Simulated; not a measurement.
Planning a run of the program on Sn on the Hf site plus O vacancy in HfO2 (23-atom cell). The input:

```yaml
crystal:
  lattice:
    - [4.2593369402, 0.0, 5.2138671406]
    - [5.118, 5.1857, 0.0]
    - [-5.118, 5.1857, 0.0]
  atoms:
    - { symbol: Sn, position: [0.2377263393, 0.0263469853, 1.0553932768] }
    - { symbol: Hf, position: [0.2094580443, 0.5523334048, 0.483787641] }
    - { symbol: Hf, position: [0.2902150668, 0.4814606816, 0.0498610752] }
    - { symbol: Hf, position: [0.2870836971, 0.9842372757, 0.5740161259] }
    - { symbol: Hf, position: [0.7930120108, 0.4463926675, 0.5131103302] }
    - { symbol: Hf, position: [0.78098905, 0.9457155758, 0.0020146339] }
    - { symbol: Hf, position: [0.7270101369, 0.015610435, 0.4453933356] }
    - { symbol: Hf, position: [0.7104014693, 0.5076226232, 0.9460309055] }
    - { symbol: O, position: [0.4762249442, 0.3645242394, 0.3915729166] }
    - { symbol: O, position: [0.4724350753, 0.8743967298, 0.8939502364] }
    - { symbol: O, position: [0.0272332569, 0.3863257144, 0.8647705976] }
    - { symbol: O, position: [0.0394613389, 0.8840293001, 0.3655730397] }
    - { symbol: O, position: [0.5604428397, 0.143286039, 0.1257388053] }
    - { symbol: O, position: [0.5258782214, 0.6382132664, 0.6095411254] }
    - { symbol: O, position: [0.9730252384, 0.1097084279, 0.6230263656] }
    - { symbol: O, position: [0.9717798865, 0.6078906649, 0.132792576] }
    - { symbol: O, position: [0.3505430728, 0.5185916514, 0.800340366] }
    - { symbol: O, position: [0.124767122, 0.8015409377, -0.0012949089] }
    - { symbol: O, position: [0.1420157192, 0.3041095108, 0.5048166903] }
    - { symbol: O, position: [0.6378248493, 0.4947163695, 0.1908287924] }
    - { symbol: O, position: [0.6241480601, 0.9890448085, 0.6706064755] }
    - { symbol: O, position: [0.8472646635, 0.700083344, 0.4743955434] }
    - { symbol: O, position: [0.8443598973, 0.1942693472, 0.9816840546] }
kpoints:
  mp_grid: { grid: [3, 3, 3] }
hamiltonian:
  xc: hse06
  pseudopotentials: { kind: paw, paw: { folder: soft_1 } }
scf:
  occupations: { method: fixed }
  n_extra_bands: 7
output:
  eigenvalues: true
  write_density: true
  write_potential: true
  elf: true
  volumetric_format: npy
```

```sh
dft run input.yaml --threads 3 --pin off --max-ram 92160MiB --backend cuda --events-out ev --progress --plain --runs-dir out --devices 1 --max-vram 13GiB
```

Q: Estimate wall time and host memory on 1 × NVIDIA H100 80GB HBM3 (shared by 6 runs) with 3 threads of AMD EPYC 7R13 (Zen 3), shared host.

It took 47 s; on shared hardware allow 23 s to 94 s. Peak host memory was 2.2 GiB. The sizes that set the cost: 5411 plane waves a state, 14 irreducible k points and 21 SCF cycles.

Exact exchange couples every pair of k points and filled bands, so it costs far more than a semilocal run.

[Paths, hosts, dates, memory and timing lines, banners, echoed tables and standing remarks are left out of the program output.]

[Logs are printed without paths, hosts, clocks, repeated set-up lines and the standing remarks that a program may print on its own settings, such as how far it seeks lower states.]

[Runs of the session that timed out or met a known fault of the program may be left out.]

[Cells called generated may have been cut or substituted from an entry of the Crystallography Open Database or the Materials Project.]

[Hosts, paths, dates, database ids (printed as entryN), source tags and the programs' standing remarks are cut or masked in the printed files.]
